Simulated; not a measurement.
**The hydrogen interstitial H_i (bond centre, by O) in LiTaO3 (R3c) at charge −1**

One charge state (−1) of a hydrogen interstitial in LiTaO3 (R3c), run in a cell of 80 host atoms with 1 H put in.

Calculated with an electronic-structure code; plane-wave PAW DFT, PBEsol; relaxation and single points of a defect supercell at fixed charge in a uniform background.

## Step 1: Starting point

The cell holds 81 atoms: 16 Li, 16 Ta, 48 O and 1 H. Cell: a = 10.934 Å, b = 10.934 Å, c = 10.934 Å, α = 56.1°, β = 56.1°, γ = 56.1°. It derives from LiTaO3 (space group R3c). Nearest the centre at fractional (0.592, 0.431, 0.528): H81 at 0.00 Å, O56 at 0.96 Å, Ta3 at 0.96 Å, O68 at 2.24 Å, O37 at 2.25 Å, O15 at 2.26 Å, O49 at 2.28 Å, Li51 at 2.51 Å. The cell carries charge −1.

Known beforehand: the electronic dielectric constant, (5.06, 5.06, 5.17), and the static one, (42.66, 42.66, 37.55), from a response run on this crystal (DFPT, PBEsol) at that run's own cell.

The cell's shortest repeat is 10.3 Å.

## Step 2: Relaxation, PBEsol

Each atom starts 0.05 Å or so off its site in a random direction. Forces are taken at one point at (¼, ¼, ¼). The cell holds 1 electron more than the neutral one, with a uniform background that keeps it neutral on the whole.

qm1.relax/input.yaml

```yaml
crystal:
  lattice:
    - [5.13920616, 2.96712202, 9.18299694]
    - [-5.13920616, 2.96712202, 9.18299694]
    - [0.0, -5.93424415, 9.18299691]
  atoms:
    - { symbol: Li, position: [0.14120164, 0.14120164, 0.14120164] }
    - { symbol: Li, position: [0.39120164, 0.39120164, 0.39120164] }
    - { symbol: Ta, position: [0.49959563, 0.49959563, 0.49959563] }
    - { symbol: Ta, position: [0.24959563, 0.24959563, 0.24959563] }
    - { symbol: O, position: [0.43227095, 0.30853345, 0.11249782] }
    - { symbol: O, position: [0.18227095, 0.36249782, 0.05853345] }
    - { symbol: O, position: [0.36249782, 0.05853345, 0.18227095] }
    - { symbol: O, position: [0.05853345, 0.18227095, 0.36249782] }
    - { symbol: O, position: [0.11249782, 0.43227095, 0.30853345] }
    - { symbol: O, position: [0.30853345, 0.11249782, 0.43227095] }
    - { symbol: Li, position: [0.14120164, 0.14120164, 0.64120164] }
    - { symbol: Li, position: [0.39120164, 0.39120164, 0.89120164] }
    - { symbol: Ta, position: [0.49959563, 0.49959563, 0.99959563] }
    - { symbol: Ta, position: [0.24959563, 0.24959563, 0.74959563] }
    - { symbol: O, position: [0.43227095, 0.30853345, 0.61249782] }
    - { symbol: O, position: [0.18227095, 0.36249782, 0.55853345] }
    - { symbol: O, position: [0.36249782, 0.05853345, 0.68227095] }
    - { symbol: O, position: [0.05853345, 0.18227095, 0.86249782] }
    - { symbol: O, position: [0.11249782, 0.43227095, 0.80853345] }
    - { symbol: O, position: [0.30853345, 0.11249782, 0.93227095] }
    - { symbol: Li, position: [0.14120164, 0.64120164, 0.14120164] }
    - { symbol: Li, position: [0.39120164, 0.89120164, 0.39120164] }
    - { symbol: Ta, position: [0.49959563, 0.99959563, 0.49959563] }
    - { symbol: Ta, position: [0.24959563, 0.74959563, 0.24959563] }
    - { symbol: O, position: [0.43227095, 0.80853345, 0.11249782] }
    - { symbol: O, position: [0.18227095, 0.86249782, 0.05853345] }
    - { symbol: O, position: [0.36249782, 0.55853345, 0.18227095] }
    - { symbol: O, position: [0.05853345, 0.68227095, 0.36249782] }
    - { symbol: O, position: [0.11249782, 0.93227095, 0.30853345] }
    - { symbol: O, position: [0.30853345, 0.61249782, 0.43227095] }
    - { symbol: Li, position: [0.14120164, 0.64120164, 0.64120164] }
    - { symbol: Li, position: [0.39120164, 0.89120164, 0.89120164] }
    - { symbol: Ta, position: [0.49959563, 0.99959563, 0.99959563] }
    - { symbol: Ta, position: [0.24959563, 0.74959563, 0.74959563] }
    - { symbol: O, position: [0.43227095, 0.80853345, 0.61249782] }
    - { symbol: O, position: [0.18227095, 0.86249782, 0.55853345] }
    - { symbol: O, position: [0.36249782, 0.55853345, 0.68227095] }
    - { symbol: O, position: [0.05853345, 0.68227095, 0.86249782] }
    - { symbol: O, position: [0.11249782, 0.93227095, 0.80853345] }
    - { symbol: O, position: [0.30853345, 0.61249782, 0.93227095] }
    - { symbol: Li, position: [0.64120164, 0.14120164, 0.14120164] }
    - { symbol: Li, position: [0.89120164, 0.39120164, 0.39120164] }
    - { symbol: Ta, position: [0.99959563, 0.49959563, 0.49959563] }
    - { symbol: Ta, position: [0.74959563, 0.24959563, 0.24959563] }
    - { symbol: O, position: [0.93227095, 0.30853345, 0.11249782] }
    - { symbol: O, position: [0.68227095, 0.36249782, 0.05853345] }
    - { symbol: O, position: [0.86249782, 0.05853345, 0.18227095] }
    - { symbol: O, position: [0.55853345, 0.18227095, 0.36249782] }
    - { symbol: O, position: [0.61249782, 0.43227095, 0.30853345] }
    - { symbol: O, position: [0.80853345, 0.11249782, 0.43227095] }
    - { symbol: Li, position: [0.64120164, 0.14120164, 0.64120164] }
    - { symbol: Li, position: [0.89120164, 0.39120164, 0.89120164] }
    - { symbol: Ta, position: [0.99959563, 0.49959563, 0.99959563] }
    - { symbol: Ta, position: [0.74959563, 0.24959563, 0.74959563] }
    - { symbol: O, position: [0.93227095, 0.30853345, 0.61249782] }
    - { symbol: O, position: [0.68227095, 0.36249782, 0.55853345] }
    - { symbol: O, position: [0.86249782, 0.05853345, 0.68227095] }
    - { symbol: O, position: [0.55853345, 0.18227095, 0.86249782] }
    - { symbol: O, position: [0.61249782, 0.43227095, 0.80853345] }
    - { symbol: O, position: [0.80853345, 0.11249782, 0.93227095] }
    - { symbol: Li, position: [0.64120164, 0.64120164, 0.14120164] }
    - { symbol: Li, position: [0.89120164, 0.89120164, 0.39120164] }
    - { symbol: Ta, position: [0.99959563, 0.99959563, 0.49959563] }
    - { symbol: Ta, position: [0.74959563, 0.74959563, 0.24959563] }
    - { symbol: O, position: [0.93227095, 0.80853345, 0.11249782] }
    - { symbol: O, position: [0.68227095, 0.86249782, 0.05853345] }
    - { symbol: O, position: [0.86249782, 0.55853345, 0.18227095] }
    - { symbol: O, position: [0.55853345, 0.68227095, 0.36249782] }
    - { symbol: O, position: [0.61249782, 0.93227095, 0.30853345] }
    - { symbol: O, position: [0.80853345, 0.61249782, 0.43227095] }
    - { symbol: Li, position: [0.64120164, 0.64120164, 0.64120164] }
    - { symbol: Li, position: [0.89120164, 0.89120164, 0.89120164] }
    - { symbol: Ta, position: [0.99959563, 0.99959563, 0.99959563] }
    - { symbol: Ta, position: [0.74959563, 0.74959563, 0.74959563] }
    - { symbol: O, position: [0.93227095, 0.80853345, 0.61249782] }
    - { symbol: O, position: [0.68227095, 0.86249782, 0.55853345] }
    - { symbol: O, position: [0.86249782, 0.55853345, 0.68227095] }
    - { symbol: O, position: [0.55853345, 0.68227095, 0.86249782] }
    - { symbol: O, position: [0.61249782, 0.93227095, 0.80853345] }
    - { symbol: O, position: [0.80853345, 0.61249782, 0.93227095] }
    - { symbol: H, position: [0.591548, 0.430982, 0.528446] }
  host:
    repeats: [2, 2, 2]
    atoms:
      - { symbol: Li, position: [0.28240328, 0.28240328, 0.28240328] }
      - { symbol: Li, position: [0.78240328, 0.78240328, 0.78240328] }
      # ... 8 more atoms of the perfect host
total_charge: -1
basis:
  ecutwfc: 420
  xc_grid: 2
hamiltonian:
  xc: pbesol
kpoints:
  mp_grid: { grid: [1, 1, 1], shift: [0.25, 0.25, 0.25] }
scf:
  occupations: { method: fixed }
  max_iter: 80
output:
  forces: true
  charged_corrections:
    epsilon: [5.06, 5.06, 5.17]
    static_epsilon: [42.66, 42.66, 37.55]
    defect_position: [0.591548, 0.430982, 0.528446]
relax:
  f_tol: 0.02
  max_steps: 80
  random_displacement: { amplitude: 0.05, seed: 4002 }
checkpoint:
  write: "../qm1.relax.run"
  compress: false
  write_wavefunctions: true
  write_every: 100000
```

The run is started by

```bash
$ dft run input.yaml --threads 4 --pin off --max-ram 7536MiB --backend cpu --events-out ev --progress --plain --runs-dir out
```

Numbers of over 12 decimals in the logs are rounded to 6 here.

What it wrote:

```text
[... repeated set-up lines and file paths are left out, and long positions are rounded to six places ...]
Engine: dft, aarch64-unknown-linux-gnu
Pseudopotentials: kind: paw
Pseudopotential: Li, paw, valence charge 3, recommended cutoff 420 eV (normal), Li.paw
Pseudopotential: Ta, paw, valence charge 13, recommended cutoff 420 eV (normal), Ta.paw
Pseudopotential: O, paw, valence charge 6, recommended cutoff 420 eV (normal), O.paw
Pseudopotential: H, paw, valence charge 1, recommended cutoff 420 eV (normal), H.paw
Functional definition: PBEsol
  exchange = pbesol_x
  correlation = pbesol_c
Crystal: 81 atoms, lattice volume = 840.170 Å³
Basis set: ecut = 420 eV, 16399 PW (Γ), exchange–correlation on 150×150×150 points (8 copies of the dense FFT grid, shifted against one another)
Bands: 354, of which v1, the nominal top of the filled ones, is band 273 counted from 1 (272 counted from 0)
Symmetry: 1 space group operations
k-points: 1
Non-local potential: Li, projectors of the file, l = 0: 3, l = 1: 2, l = 2: 1
Non-local potential: Ta, projectors of the file, l = 0: 3, l = 1: 2, l = 2: 2, l = 3: 1
Non-local potential: O, projectors of the file, l = 0: 2, l = 1: 2, l = 2: 1
Non-local potential: H, projectors of the file, l = 0: 2, l = 1: 1
PAW form: soft (Blöchl's): semilocal exchange-correlation on the pseudo side does not see the compensation charge
PAW frozen core: Ta, regenerated for the run's functional, and the local potential with it (the file was generated under x = pbe(κ = 0.804, μ = 0.219515), c = pbe(β = 0.066725))
PAW frozen core: O, regenerated for the run's functional, and the local potential with it (the file was generated under x = pbe(κ = 0.804, μ = 0.219515), c = pbe(β = 0.066725))
PAW one-centre angular grid: Li, 110 points (default); XC on 64 Gauss nodes
PAW one-centre angular grid: Ta, 590 points (default); XC on 64 Gauss nodes
PAW one-centre angular grid: O, 110 points (default); XC on 64 Gauss nodes
PAW one-centre angular grid: H, 110 points (default); XC on 64 Gauss nodes
Initial density: superposition of atomic densities (neutral atoms scaled as one to the charged cell's electrons: chi_scale 0, normalization atom), corrected by the library's trained network
Initial wavefunctions: pseudopotential atomic-orbital guess
Functional: x = pbesol(κ = 0.804, μ = 0.123457), c = pbesol(β = 0.046)
SCF iter   1: F=—  HF=-187157.945647 eV  |F-HF|=—  |Δ(HF+E_count)|=         —  Δρ=2.59e-2  dr2=5.39e0  ethr=1.77e-3  ⟨swp⟩=5.0  Hψ=1079  notcnv=0  defer=75
preconditioner: auto → Resta (q_TF=auto, 2.539 Å⁻¹)  ε∞=5.1  [insulator: Δε(μ)=0.102 eV  Ē_g=12.469 eV  n_scr=234 (ndim 8)  ℏωp=25.2 eV  f_vac=0.019  ε∞_Penn≈5.1]
[...]
Step failed. What follows is not a result of the run: it is the report of the last solve that finished, which converged after 12 SCF iterations.
Free energy (F): -187156.747568 eV
Harris-Foulkes:  -187156.747569 eV  (|F-HF|=3.56e-7)
Internal energy: -187156.747568 eV  (E = F + TS)
E sigma→0 (E₀):  -187156.747568 eV
Fermi energy:    11.457085 eV
--- Per-component energies (eV) ---
  E_band       = -4691.178510
  E_kinetic    = 14644.208382
  E_local      = -31981.612856  (includes V_loc(G=0)·N_el)
  E_nonlocal   = 2076.319536
  E_hartree    = 11164.305677
  E_xc         = -7159.092915
  E_vxc        = -7994.845708  (∫ρ·V_xc dr)
  E_paw        = -140005.506932  (= ΣΔE_a)
  E_vpaw       = -3763.992720  (= ΣTr[D̂ρ^β])
  E_aug_tail   = 0.118673  (compensation charges beyond the density's cutoff)
  E_ewald      = -35900.599297
  E_core_change = 5.112163  (= ΣΔE_core)
  E_smearing   = -0.000000  (= −TS)
  E_closure    = 0.000000  (closes the sum)
  E_deformation_potential = -18.199990  (in the stress; not in F)
  Σ components = -187156.747568   (vs F -187156.747568, Δ=0.00e0)
--- Forces (eV/Å), atoms counted from 1 ---
  atom   1  Li     0.14461014    -0.03065755     0.08946316
  atom   2  Li    -0.02473333     0.10375087     0.10904631
  atom   3  Ta   -45.59877928     6.75978102   -27.70039757
  [... 11 atoms left out ...]
  atom  15  O     -0.06142180     0.03759932     0.12910897
  [... 21 atoms left out ...]
  atom  37  O      0.73698668    -0.28737977    -0.18310487
  [... 4 atoms left out ...]
  atom  42  Li    -0.13193152     0.31659946     0.09149970
  [... 6 atoms left out ...]
  atom  49  O      0.67288642     0.02853042     0.11231906
  [... 1 atom left out ...]
  atom  51  Li     0.27437916    -0.17674045    -0.37089115
  [... 2 atoms left out ...]
  atom  54  Ta     1.08291347    -2.68491081     1.76555646
  [... 1 atom left out ...]
  atom  56  O      5.13237097     0.52693286     3.05899287
  [... 11 atoms left out ...]
  atom  68  O      0.49644253    -0.37954087     0.73108413
  [... 12 atoms left out ...]
  atom  81  H     38.84465861    -4.69320954    21.85304524
  max |Σ_I F_I| component: 2.65e-4 eV/Å
--- Charged-cell corrections in eV (Makov–Payne, q = -1.000 e, ε = [42.660, 42.660, 37.550]) ---
  F (periodic)     = -187156.747568  (uncorrected; the corrections below are reported, never added to it)
  E_corr1          = +0.053693  (monopole, q²α_M/2ε̄L, of the cell on which ε is isotropic)
  F Makov-Payne    = -187156.693875  (F + E_corr1; no measured alignment; for a localised charge, not one spread in a band: unchecked)
  no potential alignment in this run, which stands beside a crystal: run the host's input off dft write-host-input, and read the two finished runs by dft place-levels (neither reads a slab, a wire or a sheet, whose cell leaves a vacuum)
--- Band table (eV) ---
  k-point 0: bands = ["-59.3670", "-59.3011", "-59.2372", "-59.2275", [... 346 left out ...] "18.1628", "18.1862", "18.2694", "18.3263"]
End of that report.
Error: did not converge after 80 iterations: dr2 = 1.81e-1 (threshold 1.00e-4), under the density mixer `msr1`, which `scf.mixing.algorithm: auto` chose by the deck's other keys (type `scf.mixing.algorithm: msr1` to keep it); [...]
```

It took 1.8 min on 4 threads of Arm Neoverse V1, shared host; peak memory 1.7 GiB.

No converged result was reached; the numbers in the log don't describe the system.

The program's message: “Error: did not converge after 80 iterations: dr2 = 1.81e-1 (threshold 1.00e-4), under the density mixer `msr1`, which `scf.mixing.algorithm: auto` chose by the deck's other keys (type `scf.mixing.algo …”

(Continued in part 2 of 3.)

[Logs are printed without paths, hosts, clocks, repeated set-up lines and the standing remarks that a program may print on its own settings, such as how far it seeks lower states.]

[Hosts, paths, dates, database ids (printed as entryN), source tags and the programs' standing remarks are cut or masked in the printed files.]

[A defect's name tells the site on which it was built; relaxed atoms can leave that site.]

[For some hosts the program warned that the k-mesh of the response run may be too coarse for force constants and the static dielectric constant; such warnings are not shown here.]
